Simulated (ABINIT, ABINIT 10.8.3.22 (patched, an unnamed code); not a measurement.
# How the form of the self-energy moves the gap of CsH (Pm-3m)

How much does the gap of CsH (Pm-3m) depend on the approximation to the self-energy?

Method: LDA and many-body steps on it, plane waves, in ABINIT 10.8.3.22 (patched build).

Report form: the programs' logs are mostly left out.

### 1. Set-up

Symmetry: Pm-3m, No. 221, cubic system. Conventional cell: a = 3.818 Å, b = 3.818 Å, c = 3.818 Å, α = 90.00°, β = 90.00°, γ = 90.00°. Nearest to Cs lie 8 H at 3.31 Å. H has 8 Cs at 3.31 Å nearest. Farther neighbours are not listed.

The cell and positions are those that the Materials Project relaxed with its own functionals (PBE, PBE+U or r2SCAN), kept fixed. Spin-orbit coupling is left out unless a step names it.

### 2. Empty states on the mesh, 4×4×4 mesh, 103 bands

This step: ABINIT 10.8.3.22 (patched build); DFT, LDA, plane waves, norm-conserving pseudopotentials.

The sums over transitions need many empty states on a uniform mesh; this step solves for them.

run.abi reads:

```
acell 3*1.0 Angstrom
rprim 
  3.818408540000 0.000000000000 0.000000000000
  0.000000000000 3.818408540000 0.000000000000
  0.000000000000 0.000000000000 3.818408540000
ntypat 2
znucl 55 1
natom 2
typat 1 2
xred 
  0.000000000000 0.000000000000 0.000000000000
  0.500000000000 0.500000000000 0.500000000000
pp_dirpath "pseudos"
pseudos "Cs.upf, H.upf"
ecut 31
ngkpt 4 4 4
nshiftk 1
shiftk 0 0 0
kptopt 1
chksymbreak 0
iscf -2
irdden 1
istwfk *1
nband 103
nbdbuf 8
tolwfr 1e-09
nstep 60
prtvol 0
indata_prefix "in"
outdata_prefix "out"
tmpdata_prefix "tmp"
```

On the command line:

```
$ abinit run.abi > log
```

Elapsed: 72 s, on 1 MPI rank of Arm Neoverse V1, shared host; peak memory 0.11 GiB.

Numbers from this step:

```yaml
gap: 2.297 eV
k_of_the_valence_top: 0.5, 0.5, 0.5
k_of_the_conduction_bottom: 0.5, 0, 0
least_direct_gap: 2.488 eV
k_points_computed: 10
lowest_point_of_the_top_converged_band_above_the_valence_top: 66.6088 eV
```

On this mesh the gap is 2.297 eV.

The density comes from a self-consistent run that is not shown.

### 3. Screening, 4×4×4 mesh, 41 bands, screening to 114.3 eV

The RPA dielectric matrix is built and inverted for each q.

This step: RPA screening on LDA, plane waves, norm-conserving pseudopotentials.

run.abi: that of step 2 with these lines changed.

```diff
@@ -20,10 +20,11 @@
 chksymbreak 0
-iscf -2
-irdden 1
 istwfk *1
-nband 103
-nbdbuf 8
-tolwfr 1e-09
-nstep 60
-prtvol 0
+occopt 1
+irdwfk 1
+optdriver 3
+nband 41
+ecuteps 4.2
+inclvkb 2
+awtr 1
+symchi 1
 indata_prefix "in"
```

On the command line:

```
$ abinit run.abi > log
```

The job ended after 15 s (1 MPI rank; peak memory 0.19 GiB).

This step gave:

* ε∞ with local fields, on this mesh, along the program's q direction: 3.833
* the same without local fields: 4.357
* plasma frequency: 15.74 eV
* plane waves in the screening matrix: 171

Local fields lower ε∞ by 12 %. On a Γ-centred mesh this coarse the value itself is usually too large, while a short band sum pulls it down.

### 4. G0W0, Godby-Needs plasmon pole

The self-energy is evaluated for the states that the input lists, and the levels follow from it, in one-shot runs by the linearised quasiparticle equation.

This step: G0W0 on LDA, plane waves, norm-conserving pseudopotentials.

run.abi: that of step 3 with these lines changed.

```diff
@@ -23,8 +23,19 @@
 irdwfk 1
-optdriver 3
+optdriver 4
 nband 41
+gwcalctyp 0
+ecutsigx 31
+symsigma 1
+nkptgw 3
+kptgw 
+  0.5000000000 0.5000000000 0.5000000000
+  0.5000000000 0.0000000000 0.0000000000
+  0.0000000000 0.0000000000 0.0000000000
+bdgw 
+  2 8
+  3 7
+  2 7
 ecuteps 4.2
-inclvkb 2
-awtr 1
-symchi 1
+irdscr 1
+ppmodel 1
 indata_prefix "in"
```

On the command line:

```
$ abinit run.abi > log
```

It took 16 s on 1 MPI rank; peak memory 0.21 GiB.

Numbers from this step:

```yaml
g0w0_gap_on_the_points_computed: 4.261 eV
starting_gap_on_the_mesh: 2.297 eV
k_of_the_valence_top: 0.5, 0.5, 0.5
k_of_the_conduction_bottom: 0.5, 0, 0
z_at_the_valence_top: 0.772
z_at_the_conduction_bottom: 0.827
least_direct_g0w0_gap_on_the_computed_points: 4.402 eV
```

The gap on the mesh goes from 2.30 eV to 4.26 eV, a correction of +1.96 eV.

### 5. G0W0, von der Linden-Horsch plasmon pole

run.abi: that of step 4 with these lines changed.

```diff
@@ -39,3 +39,3 @@
 irdscr 1
-ppmodel 1
+ppmodel 3
 indata_prefix "in"
```

On the command line:

```
$ abinit run.abi > log
```

The job ended after 7.1 s (1 MPI rank; peak memory 0.21 GiB).

This step gave:

* G0W0 gap on the points computed: 4.343 eV
* starting gap on the mesh: 2.297 eV
* k of the valence top: 0.5, 0.5, 0.5
* k of the conduction bottom: 0.5, 0, 0
* Z at the valence top: 0.815
* Z at the conduction bottom: 0.864
* least direct G0W0 gap on the computed points: 4.483 eV

Against G0W0 in ABINIT (4×4×4 mesh, 41 bands, screening to 114.3 eV, Godby-Needs plasmon pole), the gap moves by +0.082 eV.

### 6. G0W0, Engel-Farid plasmon pole

run.abi: that of step 5 with these lines changed.

```diff
@@ -39,3 +39,3 @@
 irdscr 1
-ppmodel 3
+ppmodel 4
 indata_prefix "in"
```

On the command line:

```
$ abinit run.abi > log
```

Wall time 7 s (1 MPI rank); peak memory 0.21 GiB.

This step gave:

```
G0W0 gap on the points computed              : 4.195 eV
starting gap on the mesh                     : 2.297 eV
k of the valence top                         : 0.5, 0.5, 0.5
k of the conduction bottom                   : 0.5, 0, 0
least direct G0W0 gap on the computed points : 4.349 eV
```

Against G0W0 in ABINIT (4×4×4 mesh, 41 bands, screening to 114.3 eV, Godby-Needs plasmon pole), the gap moves by −0.066 eV.

### 7. One-shot COHSEX

This step: one-shot COHSEX on LDA, plane waves, norm-conserving pseudopotentials.

run.abi: that of step 6 with these lines changed.

```diff
@@ -25,3 +25,3 @@
 nband 41
-gwcalctyp 0
+gwcalctyp 7
 ecutsigx 31
@@ -39,3 +39,2 @@
 irdscr 1
-ppmodel 4
 indata_prefix "in"
```

On the command line:

```
$ abinit run.abi > log
```

It took 3.3 s on 1 MPI rank; peak memory 0.19 GiB.

This step gave:

```
quasiparticle gap on the points computed              : 5.159 eV
starting gap on the mesh                              : 2.297 eV
k of the valence top                                  : 0.5, 0.5, 0.5
k of the conduction bottom                            : 0.5, 0, 0
least direct quasiparticle gap on the computed points : 5.377 eV
```

Against G0W0 in ABINIT (4×4×4 mesh, 41 bands, screening to 114.3 eV, Godby-Needs plasmon pole), the gap moves by +0.898 eV.

### 8. One-shot Hartree-Fock

This step: one-shot Hartree-Fock on LDA, plane waves, norm-conserving pseudopotentials.

run.abi: that of step 7 with these lines changed.

```diff
@@ -24,4 +24,4 @@
 optdriver 4
-nband 41
-gwcalctyp 7
+nband 9
+gwcalctyp 5
 ecutsigx 31
@@ -37,4 +37,4 @@
   2 7
-ecuteps 4.2
-irdscr 1
+ixc_sigma 40
+fftgw 31
 indata_prefix "in"
```

On the command line:

```
$ abinit run.abi > log
```

Elapsed: 2.9 s, on 1 MPI rank; peak memory 0.16 GiB.

Numbers from this step:

```
quasiparticle gap on the points computed              : 9.672 eV
starting gap on the mesh                              : 2.297 eV
k of the valence top                                  : 0.5, 0.5, 0.5
k of the conduction bottom                            : 0.5, 0, 0
least direct quasiparticle gap on the computed points : 9.675 eV
```

Against G0W0 in ABINIT (4×4×4 mesh, 41 bands, screening to 114.3 eV, Godby-Needs plasmon pole), the gap moves by +5.411 eV.

### 9. Screening, 4×4×4 mesh, 41 bands, screening to 114.3 eV

This step: RPA screening on LDA, plane waves, norm-conserving pseudopotentials.

run.abi: that of step 8 with these lines changed.

```diff
@@ -23,18 +23,14 @@
 irdwfk 1
-optdriver 4
-nband 9
-gwcalctyp 5
-ecutsigx 31
-symsigma 1
-nkptgw 3
-kptgw 
-  0.5000000000 0.5000000000 0.5000000000
-  0.5000000000 0.0000000000 0.0000000000
-  0.0000000000 0.0000000000 0.0000000000
-bdgw 
-  2 8
-  3 7
-  2 7
-ixc_sigma 40
-fftgw 31
+optdriver 3
+nband 41
+ecuteps 4.2
+inclvkb 2
+awtr 1
+symchi 1
+gwcalctyp 2
+nfreqre 16
+freqremax 40 eV
+nfreqim 8
+spmeth 1
+nomegasf 120
 indata_prefix "in"
```

On the command line:

```
$ abinit run.abi > log
```

Wall time 26 s (1 MPI rank); peak memory 0.26 GiB.

This step gave:

```yaml
eps_infinity_with_local_fields_on_this_mesh_along_the_program_s_q_direction: 3.843
the_same_without_local_fields: 4.369
plasma_frequency: 15.74 eV
plane_waves_in_the_screening_matrix: 171
```

### 10. G0W0, contour deformation

This step: G0W0 on LDA, plane waves, norm-conserving pseudopotentials.

run.abi: that of step 9 with these lines changed.

```diff
@@ -23,14 +23,18 @@
 irdwfk 1
-optdriver 3
+optdriver 4
 nband 41
+gwcalctyp 2
+ecutsigx 31
+symsigma 1
+nkptgw 3
+kptgw 
+  0.5000000000 0.5000000000 0.5000000000
+  0.5000000000 0.0000000000 0.0000000000
+  0.0000000000 0.0000000000 0.0000000000
+bdgw 
+  2 8
+  3 7
+  2 7
 ecuteps 4.2
-inclvkb 2
-awtr 1
-symchi 1
-gwcalctyp 2
-nfreqre 16
-freqremax 40 eV
-nfreqim 8
-spmeth 1
-nomegasf 120
+irdscr 1
 indata_prefix "in"
```

On the command line:

```
$ abinit run.abi > log
```

Run time: 10 s. Hardware: 1 MPI rank; peak memory 0.32 GiB.

Numbers from this step:

```
G0W0 gap on the points computed              : 4.097 eV
starting gap on the mesh                     : 2.297 eV
k of the valence top                         : 0.5, 0.5, 0.5
k of the conduction bottom                   : 0.5, 0, 0
least direct G0W0 gap on the computed points : 4.253 eV
```

Against G0W0 in ABINIT (4×4×4 mesh, 41 bands, screening to 114.3 eV, Godby-Needs plasmon pole), the gap moves by −0.164 eV.

### 11. The runs together

Times are wall times on 1 MPI rank of Arm Neoverse V1, shared host, good to a factor of about two. A run's time includes the screening step that it read.

| run | mesh | bands | screening cutoff (eV) | DFT gap (eV) | gap on the mesh (eV) | direct (eV) | ε∞ used | time |
| --- | --- | --- | --- | --- | --- | --- | --- | --- |
| G0W0, Godby-Needs plasmon pole | 4×4×4 | 41 | 114.3 | 2.297 | 4.261 | 4.402 | 3.83 | 32 s |
| G0W0, von der Linden-Horsch plasmon pole | 4×4×4 | 41 | 114.3 | 2.297 | 4.343 | 4.483 | 3.83 | 23 s |
| G0W0, Engel-Farid plasmon pole | 4×4×4 | 41 | 114.3 | 2.297 | 4.195 | 4.349 | 3.83 | 23 s |
| one-shot COHSEX | 4×4×4 | 41 | 114.3 | 2.297 | 5.159 | 5.377 | 3.83 | 19 s |
| one-shot Hartree-Fock | 4×4×4 | - | - | 2.297 | 9.672 | 9.675 | - | 2.9 s |
| G0W0, contour deformation | 4×4×4 | 41 | 114.3 | 2.297 | 4.097 | 4.253 | 3.84 | 36 s |

### 12. Results

```yaml
g0w0_godby_needs_plasmon_pole: 4.261 eV
g0w0_von_der_linden_horsch_plasmon_pole: 4.343 eV
g0w0_engel_farid_plasmon_pole: 4.195 eV
one_shot_cohsex: 5.159 eV
one_shot_hartree_fock: 9.672 eV
g0w0_contour_deformation: 4.097 eV
known_limits: not at the basis limit; no spin-orbit coupling; coarse k mesh
```

G0W0, von der Linden-Horsch plasmon pole: +0.082 eV against G0W0, Godby-Needs plasmon pole. G0W0, Engel-Farid plasmon pole: −0.066 eV against G0W0, Godby-Needs plasmon pole. One-shot COHSEX: +0.898 eV against G0W0, Godby-Needs plasmon pole. One-shot Hartree-Fock: +5.411 eV against G0W0, Godby-Needs plasmon pole. G0W0, contour deformation: −0.164 eV against G0W0, Godby-Needs plasmon pole. Bare exchange alone opens the gap to 9.67 eV; against G0W0, correlation takes back 5.41 eV. Static COHSEX lies above G0W0: it lacks the factor Z and overstates the Coulomb hole of the filled states. Bands and cutoff are finite, so the gap is not at the basis limit. The miss can reach some tenths of an eV and take either sign; the mesh is an error of its own. In the G0W0 runs levels were corrected at 3 k points alone, so a gap called «on the mesh» is the least over those, and an edge elsewhere would be missed. The 4×4×4 mesh is coarse for this cell, which bears on the long-range parts of exchange and screening. The many-body steps are scalar-relativistic: spin-orbit coupling is not in them.

[Paths, hosts, dates, memory and timing lines, banners, echoed tables and standing remarks are left out of the program output.]

[Logs are printed without paths, hosts, clocks, repeated set-up lines and the standing remarks that a program may print on its own settings, such as how far it seeks lower states.]

[Runs of the session that timed out or met a known fault of the program may be left out.]

[Hosts, paths, dates, database ids (printed as entryN), source tags and the programs' standing remarks are cut or masked in the printed files.]

[G0W0 gaps are taken among the corrected bands and points alone; a level outside them can change the order at an edge.]

[Where the unnamed code stands beside ABINIT at settings called matched, ABINIT's density can come from a denser mesh and the files from another edition; pairs whose starting gaps differed by over 0.03 eV were left out, so agreement reads better than it is.]
